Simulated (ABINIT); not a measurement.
MgO (Fm-3m), treated twice.

```xyz
2
Lattice="0.0000 2.0970 2.0970 2.0970 0.0000 2.0970 2.0970 2.0970 0.0000" Properties=species:S:1:pos:R:3 pbc="T T T"
Mg    0.0000    0.0000    0.0000
O     2.0970    2.0970    2.0970
```

The cell and positions are those that the Materials Project relaxed with its own functionals (PBE, PBE+U or r2SCAN), kept fixed.

The first (ABINIT, G0W0 on LDA, norm-conserving files, 6×6×6 mesh, 77 bands, screening to 264 eV, Godby-Needs plasmon pole) moved the gap on the mesh from 4.82 eV to 7.51 eV.

**Question.** What gap does the second give (ABINIT, QSGW on LDA, norm-conserving files, 6×6×6 mesh, 77 bands, screening to 264 eV, Godby-Needs plasmon pole, carried to self-consistency)?

8.82 eV, that is +1.31 eV from the first. Updating levels and orbitals weakens the screening, and without vertex terms the gap overshoots.

In the updated screening the q = 0 part is built from Kohn-Sham bands under a rigid shift, the other q from the quasiparticle levels.

Wall times in the study that this comes from, which may hold more runs than are used here (ABINIT, LDA, MgO, 2 atoms, cutoff 38 Ha), all on 4 MPI ranks of Arm Neoverse V1, shared host:

| run | k-mesh | bands | screening cutoff | frequencies | runs | wall time |
| --- | --- | --- | --- | --- | --- | --- |
| SCF | 8×8×8 | – | – | – | 1 | 4.7 s |
| states at fixed density | 6×6×6 | 85 | – | – | 1 | 11 s |
| screening | 6×6×6 | 77 | 9.7 Ha | plasmon pole | 1 | 58 s |
| G0W0 self-energy | 6×6×6 | 77 | 9.7 Ha | plasmon pole | 1 | 13 s |
| QSGW self-energy, one cycle | 6×6×6 | 77 | 9.7 Ha | plasmon pole | 8 | 9.7 to 10 min each |
| screening, one cycle | 6×6×6 | 77 | 9.7 Ha | plasmon pole | 14 | 3.6 to 62 s each |

Each time is that of one step. Some steps read the files of earlier runs, which need not all be listed here.

[Paths, hosts, dates, memory and timing lines, banners, echoed tables and standing remarks are left out of the program output.]

[Logs are printed without paths, hosts, clocks, repeated set-up lines and the standing remarks that a program may print on its own settings, such as how far it seeks lower states.]

[Runs of the session that timed out or met a known fault of the program may be left out.]

[Hosts, paths, dates, database ids (printed as entryN), source tags and the programs' standing remarks are cut or masked in the printed files.]

[G0W0 gaps are taken among the corrected bands and points alone; a level outside them can change the order at an edge.]

[Where the unnamed code stands beside ABINIT at settings called matched, ABINIT's density can come from a denser mesh and the files from another edition; pairs whose starting gaps differed by over 0.03 eV were left out, so agreement reads better than it is.]
